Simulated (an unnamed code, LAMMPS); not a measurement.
# Na+ TFSI- in fluoroethylene carbonate at 400 K (228 atoms): a short ab initio trajectory

Wanted: a short trajectory of Na+ TFSI- in fluoroethylene carbonate at 400 K (228 atoms) with its pair distributions.

Main program and level: unnamed code; Kohn-Sham DFT, PBE+D3(BJ), PAW (set soft_2), plane waves.

## Step 1: The starting structure

The cell holds 228 atoms: 3 N, 6 S, 66 O, 60 C, 36 F, 54 H and 3 Na. Cell: a = 14.355 Å, b = 14.355 Å, c = 14.355 Å, α = 90.0°, β = 90.0°, γ = 90.0°. 18 fluoroethylene carbonate, 3 Na+, 3 TFSI- placed at random, at 1.58 g/cm³; overlaps pushed apart, then 10 ps at 550 K with Joung-Cheatham ions (J. Phys. Chem. B 112, 9020 (2008)); MMFF94 bonds, angles, torsions, charges and radii (Halgren, J. Comput. Chem. 17, 490 (1996)) in harmonic and 12-6 forms; charges of ions scaled by 0.8. Snapshot after 30 ps at 400 K and fixed volume.

Limits known from the start: The network of contacts between molecules at the start is that of the classical potential that made the cell, and needn't be the one that DFT or experiment would give. The density was typed from a rule of thumb and may lie off the real one at this temperature. Sampling is at Γ alone, for a cell whose shortest periodic width is 14 Å.

## Step 2: How the cell was made

A classical potential makes the cell.

This step: classical MD, Joung-Cheatham ions (J. Phys. Chem. B 112, 9020 (2008)); MMFF94 bonds, angles, torsions, charges and radii (Halgren, J. Comput. Chem. 17, 490 (1996)) in harmonic and 12-6 forms; charges of ions scaled by 0.8 (LAMMPS 22 Jul 2025 - Update 4).

File in.lmp:

```
# Na+ TFSI- in fluoroethylene carbonate
units real
atom_style full
boundary p p p
bond_style harmonic
angle_style harmonic
dihedral_style opls
improper_style harmonic
special_bonds lj 0 0 0.5 coul 0 0 0.75
read_data data.lmp
neigh_modify delay 0 every 1 check yes one 4000
comm_modify cutoff 12.0
timestep 0.5
thermo_style custom step time temp pe press density
thermo_modify norm yes
# push overlapping molecules apart
pair_style soft 2.6
pair_coeff * * 0.0
variable a equal ramp(1,60)
fix ad all adapt 1 pair soft a * * v_a
velocity all create 550 637701 mom yes dist gaussian
fix lim all nve/limit 0.03
fix lan all langevin 550 550 50 637702 zero yes
thermo 1000
run 3000 post no
unfix ad
pair_style lj/cut/coul/long 9.0
pair_modify mix arithmetic tail yes
pair_coeff 1 1 0.0721 3.5530   # N
pair_coeff 2 2 0.2681 3.4180   # S
pair_coeff 3 3 0.0763 3.0960   # O
pair_coeff 4 4 0.0678 3.3680   # C
pair_coeff 5 5 0.0801 2.5590   # F
pair_coeff 6 6 0.0763 3.0430   # O
# [... 22 lines left out ...]
compute msd all msd com yes
thermo 7500
fix md all nvt temp 400 400 100
run 30000 post no
print "== T400: mean square displacement over the hold $(c_msd[4]:%.2f) A^2"
unfix md
uncompute msd
write_dump all custom T400.dump id type xs ys zs modify sort id
```

On the command line:

```
lmp -in in.lmp -log none -nocite
```

Numbers of over 12 decimals in the logs are rounded to 6 here.

The program printed:

```text
LAMMPS (22 Jul 2025 - Update 4)
Reading data file ...
  orthogonal box = (0 0 0) to (14.35526 14.35526 14.35526)
  228 atoms
  orthogonal box = (0 0 0) to (14.35526 14.35526 14.35526)
  222 bonds
  381 angles
  414 dihedrals
  18 impropers
   Step          Time           Temp          PotEng         Press         Density
         0   0              550            0.80503032     810.55598      1.5819982
      1000   500            500.19502      2.1497784      14398.098      1.5819982
      2000   1000           512.72414      1.9867944      25010.232      1.5819982
      3000   1500           559.08405      1.7955489      12668.159      1.5819982
PPPM initialization ...
  G vector (1/distance) = 0.29023941
  grid = 8 8 8
  estimated relative force accuracy = 6.2434796e-05
   Step          Time           Temp          PotEng         Press         Density
      3000   1500           559.08405     -0.6147658      7008.8993      1.5819982
      3100   1550           559.08405     -3.0522512      4735.3585      1.5819982
      3200   1600           559.08405     -3.2720099      3400.6229      1.5819982
      3300   1650           559.08405     -3.3392215      2746.2237      1.5819982
[... 2 lines left out ...]
  Energy initial, next-to-last, final =
    -0.614765798127305  -3.33882564260184  -3.33922153061392
  Force two-norm initial, final = 770.62909 13.483566
  Iterations, force evaluations = 300 596
   Step          Time           Temp          PotEng         Press         Density
         0   0              550           -3.3392215      2651.2422      1.5819982
      1000   500            540.12948     -1.7881714      8265.356       1.5819982
      2000   1000           548.53056     -1.7557344     -3619.6971      1.5819982
   Step          Time           Temp          PotEng         Press         Density
      2000   1000           548.53056     -1.7557344     -3619.6971      1.5819982
[... 5 lines left out ...]
   Step          Time           Temp          PotEng         Press         Density
[... 4 lines left out ...]
   Step          Time           Temp          PotEng         Press         Density
[... 2 lines left out ...]
     30000   29000          389.4593      -2.2445008      1513.2014      1.5819982
     37500   36500          381.35656     -2.2085873     -2249.5207      1.5819982
     45000   44000          377.8843      -2.3635272     -1444.9838      1.5819982
     47000   46000          415.39565     -2.1613301     -4817.0845      1.5819982
== T400: mean square displacement over the hold 17.11 A^2
```

The input also reads data.lmp (atoms, bonds and types; not printed here).

## Step 3: Single point at the start

A single point comes first, to see the forces before anything moves.

File input.yaml:

```yaml
crystal:
  lattice:
    - [14.35526, 0.0, 0.0]
    - [0.0, 14.35526, 0.0]
    - [0.0, 0.0, 14.35526]
  atoms:
    - { symbol: "N", position: [0.86372, 0.67099, 0.16561] }
    - { symbol: S, position: [0.80442, 0.59456, 0.11403] }
    - { symbol: O, position: [0.83656, 0.50238, 0.13339] }
    - { symbol: O, position: [0.70614, 0.58695, 0.12283] }
    - { symbol: C, position: [0.83394, 0.61534, 0.99155] }
    - { symbol: F, position: [0.80873, 0.54102, 0.93647] }
    - { symbol: F, position: [0.80015, 0.69285, 0.95006] }
    - { symbol: F, position: [0.93112, 0.61503, 0.98096] }
    - { symbol: S, position: [0.81476, 0.76505, 0.16369] }
    - { symbol: O, position: [0.83485, 0.81756, 0.08012] }
    - { symbol: O, position: [0.71892, 0.77087, 0.1942] }
    - { symbol: C, position: [0.88027, 0.82153, 0.25231] }
    - { symbol: F, position: [0.83837, 0.90935, 0.26379] }
    - { symbol: F, position: [0.87698, 0.77093, 0.33291] }
    - { symbol: F, position: [0.9717, 0.83249, 0.22986] }
    - { symbol: "N", position: [0.84925, 0.87013, 0.89229] }
    - { symbol: S, position: [0.76989, 0.89923, 0.82135] }
    - { symbol: O, position: [0.67365, 0.87397, 0.84444] }
    - { symbol: O, position: [0.77753, 0.98991, 0.77544] }
    - { symbol: C, position: [0.79673, 0.81864, 0.72773] }
    - { symbol: F, position: [0.83736, 0.85697, 0.65217] }
    - { symbol: F, position: [0.84258, 0.74496, 0.759] }
    - { symbol: F, position: [0.71586, 0.77972, 0.68901] }
    - { symbol: S, position: [0.94885, 0.91007, 0.86516] }
    - { symbol: O, position: [0.0233, 0.85987, 0.9104] }
    - { symbol: O, position: [0.96659, 0.93017, 0.76854] }
    - { symbol: C, position: [0.95039, 0.026, 0.92251] }
    - { symbol: F, position: [0.02192, 0.08369, 0.88841] }
    - { symbol: F, position: [0.86952, 0.0649, 0.89035] }
    - { symbol: F, position: [0.94457, 0.03459, 0.01601] }
    - { symbol: "N", position: [0.3716, 0.60556, 0.99116] }
    - { symbol: S, position: [0.42926, 0.52453, 0.04113] }
    [... 190 atom lines left out ...]
    - { symbol: H, position: [0.57674, 0.26908, 0.19491] }
    - { symbol: H, position: [0.59319, 0.42902, 0.1789] }
    - { symbol: H, position: [0.70674, 0.409, 0.21188] }
    - { symbol: Na, position: [0.61068, 0.01315, 0.76819] }
    - { symbol: Na, position: [0.14887, 0.90173, 0.81078] }
    - { symbol: Na, position: [0.58223, 0.68462, 0.16201] }
kpoints:
  mp_grid: { grid: [1, 1, 1] }
hamiltonian:
  xc: pbe
  dispersion: d3bj
scf:
  occupations: { method: fermi_dirac, width: 0.025 }
output:
  forces: true
```

On the command line:

```
dft run input.yaml --threads 4 --pin off --max-ram 8192MiB --backend cpu --events-out ev --progress --plain --runs-dir out
```

The program printed:

```text
Engine: dft, aarch64-unknown-linux-gnu
Pseudopotentials: kind: paw
Pseudopotential: N, paw, valence charge 5, recommended cutoff 420 eV (normal), N.paw
Pseudopotential: S, paw, valence charge 6, recommended cutoff 420 eV (normal), S.paw
Pseudopotential: O, paw, valence charge 6, recommended cutoff 420 eV (normal), O.paw
Pseudopotential: C, paw, valence charge 4, recommended cutoff 420 eV (normal), C.paw
Pseudopotential: F, paw, valence charge 7, recommended cutoff 420 eV (normal), F.paw
Pseudopotential: H, paw, valence charge 1, recommended cutoff 420 eV (normal), H.paw
Pseudopotential: Na, paw, valence charge 9, recommended cutoff 420 eV (normal), Na.paw
[... 5 lines on functional and potentials left out ...]
Crystal: 228 atoms, lattice volume = 2958.239 Å³
Basis set: ecut = 420 eV, 57747 PW (Γ), exchange–correlation on 192×192×192 points (8 copies of the dense FFT grid, shifted against one another)
Bands: 738, of which v1, the nominal top of the filled ones, is band 510 counted from 1 (509 counted from 0)
Symmetry: 1 space group operations
Space group: P1 (ITA 1), of the structure as read, at distance tolerance 1.4e-4 Å
k-points: 1
[... 15 lines on functional and potentials left out ...]
Initial density: superposition of atomic densities (neutral atoms: chi_scale 0, normalization atom), corrected by the library's trained network
Initial wavefunctions: pseudopotential atomic-orbital guess
Functional: x = pbe(κ = 0.804, μ = 0.219515), c = pbe(β = 0.066725)
SCF iter   1: F=—  HF=-93426.481775 eV  |F-HF|=—  |Δ(HF+E_count)|=         —  Δρ=6.51e-3  dr2=1.26e0  ethr=1.77e-3  ⟨swp⟩=6.0  Hψ=3125  notcnv=0  defer=199
preconditioner: auto → Resta (q_TF=auto, 2.285 Å⁻¹)  ε∞=2.5  [insulator: Δε(μ)=4.551 eV  Ē_g=17.613 eV  σ=0.025 eV  W_gap=1.00  n_scr=618 (ndim 8)  ℏωp=21.7 eV  f_vac=0.326  D(μ)=0.00/eV (n_scr^D=0)  ε∞_Penn≈2.5]
SCF iter   2: F=—  HF=-93426.171189 eV  |F-HF|=—  |Δ(HF+E_count)|=   3.11e-1  Δρ=3.50e-3  dr2=2.72e-1  ethr=1.24e-4  ⟨swp⟩=2.0  Hψ=1258  notcnv=0  defer=219
SCF iter   3: F=—  HF=-93426.144728 eV  |F-HF|=—  |Δ(HF+E_count)|=   2.65e-2  Δρ=1.52e-3  dr2=8.82e-2  ethr=2.66e-5  ⟨swp⟩=4.0  Hψ=950  notcnv=0  defer=72
automatic band count: iteration 3 solves 591 bands in place of 738: the levels show a gap, and the empty bands left out lie too high to hold charge; the band table lists the bands solved (type scf.n_extra_bands for more)
SCF iter   4: F=—  HF=-93426.127452 eV  |F-HF|=—  |Δ(HF+E_count)|=   1.73e-2  Δρ=5.59e-4  dr2=1.24e-2  ethr=8.65e-6  ⟨swp⟩=4.0  Hψ=961  notcnv=0  defer=72
SCF iter   5: F=—  HF=-93426.124436 eV  |F-HF|=—  |Δ(HF+E_count)|=   3.02e-3  Δρ=3.20e-4  dr2=3.29e-3  ethr=1.22e-6  ⟨swp⟩=3.0  Hψ=1133  notcnv=0  defer=72
SCF iter   6: F=—  HF=-93426.123568 eV  |F-HF|=—  |Δ(HF+E_count)|=   8.68e-4  Δρ=1.10e-4  dr2=4.05e-4  ethr=3.22e-7  ⟨swp⟩=3.0  Hψ=975  notcnv=0  defer=72
SCF iter   7: F=—  HF=-93426.123500 eV  |F-HF|=—  |Δ(HF+E_count)|=   6.84e-5  Δρ=5.15e-5  dr2=7.48e-5  ethr=3.97e-8  ⟨swp⟩=3.0  Hψ=971  notcnv=0  defer=72
SCF iter   8: F=—  HF=-93426.128289 eV  |F-HF|=—  |Δ(HF+E_count)|=   4.79e-3  Δρ=2.48e-5  dr2=1.73e-5  ethr=7.33e-9  ⟨swp⟩=3.0  Hψ=1028  notcnv=0  defer=72
SCF iter   9: F=—  HF=-93426.128286 eV  |F-HF|=—  |Δ(HF+E_count)|=   2.79e-6  Δρ=7.09e-6  dr2=1.66e-6  ethr=1.70e-9  ⟨swp⟩=3.0  Hψ=971  notcnv=0  defer=72
SCF iter  10: F=—  HF=-93426.128286 eV  |F-HF|=—  |Δ(HF+E_count)|=   5.98e-8  Δρ=4.85e-6  dr2=6.38e-7  ethr=1.63e-10  ⟨swp⟩=3.0  Hψ=992  notcnv=0  defer=72
SCF iter  11: F=-93426.128286 eV  HF=-93426.128286 eV  |F-HF|=1.59e-8  |Δ(HF+E_count)|=   1.41e-7  Δρ=1.10e-6  dr2=3.93e-8  ethr=9.80e-12  ⟨swp⟩=3.0  Hψ=2240  notcnv=0
SCF 1 converged in 11 iterations: F = -93426.128286 eV  dr2 = 3.93e-8
  greatest PAW one-centre occupation: 0.999 electrons in one spin orbital (limit 2), on the Na atom at site 227 (counted from 0), in its partial waves of l = 0
SCF converged after 11 iterations
Free energy (F): -93426.128286 eV
Harris-Foulkes:  -93426.128286 eV  (|F-HF|=1.59e-8)
Internal energy: -93426.128286 eV  (E = F + TS)
E sigma→0 (E₀):  -93426.128286 eV
Fermi energy:    2.167378 eV
--- Per-component energies (eV) ---
  E_band       = -9897.541270
  E_kinetic    = 26633.276261
  E_local      = -105648.288416  (includes V_loc(G=0)·N_el)
  E_nonlocal   = 8167.804080
  E_hartree    = 40624.329168
  E_xc         = -11921.440406
  E_vxc        = -14905.258957  (∫ρ·V_xc dr)
  E_paw        = -28418.683238  (= ΣΔE_a)
  E_vpaw       = -5393.897222  (= ΣTr[D̂ρ^β])
  E_aug_tail   = 0.162827  (compensation charges beyond the density's cutoff)
  E_ewald      = -22851.024517
  E_disp       = -12.264046  (pairwise vdW)
  E_smearing   = -0.000000  (= −TS)
  E_closure    = 0.000000  (closes the sum)
  Σ components = -93426.128286   (vs F -93426.128286, Δ=0.00e0)
--- Forces (eV/Å), atoms counted from 1 ---
  atom   1  N     -0.14130603    -2.52718758     0.02710324
  atom   2  S      1.28272557    -2.36837509     0.34977452
  atom   3  O      2.42267232    -1.28397740    -0.08391720
  atom   4  O     -3.11989802     2.06497670    -0.21934852
  atom   5  C      2.00394326    -0.47516222    -2.83750802
  atom   6  F     -0.67649671     0.45043277     0.70715614
  atom   7  F      0.01297329    -0.86632908     0.72896535
  atom   8  F     -1.38979660     0.59149970     0.72960217
  atom   9  S     -0.52190357     3.47488367    -1.67931076
  atom  10  O      0.09164555     0.38063871     0.07653717
  atom  11  O     -0.96965291    -0.28508114     0.83251485
  atom  12  C      0.85412068     0.82876394     1.41431450
  atom  13  F      0.92489845    -1.37467484     0.08255125
  atom  14  F     -0.14975308     1.04711258    -0.51014437
[...]
atom 227  Na     0.36875586     0.05497996     0.00000811
  atom 228  Na     0.46164783    -0.14345487    -0.60489575
  max |Σ_I F_I| component: 9.04e-5 eV/Å
```

Run time: 61 s. Hardware: 4 threads of Arm Neoverse V2, shared host; peak memory 5.1 GiB; 4 min of CPU time.

Reading the cycles: dr2 is the Hartree energy of the density residual (eV), the measure of convergence; HF is the Harris–Foulkes estimate of the energy, which meets the free energy F at convergence.

Read from the output:

```
free energy            : -93426.1283 eV
free energy per atom   : -409.7637 eV/atom
SCF cycles             : 11
r.m.s. force component : 1.297 eV/Å
longest force          : 6.651 eV/Å
Fermi energy           : 2.167 eV
```

The r.m.s. force component of 1.3 eV/Å sets the starting point.

Length of the force by element:

```csv
element,coordination,atoms,mean length of the force (eV/Å),spread,least,most
C,all,60,2.74,1.32,0.741,6.65
F,all,36,1.40,0.655,0.178,3.79
H,all,54,1.20,0.559,0.315,2.72
N,all,3,2.49,1.43,0.714,4.23
Na,all,3,0.578,0.164,0.373,0.774
O,all,66,1.91,1.02,0.39,4.59
S,all,6,3.17,1.65,1.76,6.52
```

[end of part 1 of 3]

[Logs are printed without paths, hosts, clocks, repeated set-up lines and the standing remarks that a program may print on its own settings, such as how far it seeks lower states.]

[Hosts, paths, dates, database ids (printed as entryN), source tags and the programs' standing remarks are cut or masked in the printed files.]

[The MMFF94 radii named for the starting cell were scaled by 0.96; in molecules described by MMFF94, hydrogen bound to N, O or S took a small fixed 12-6 site in their place.]
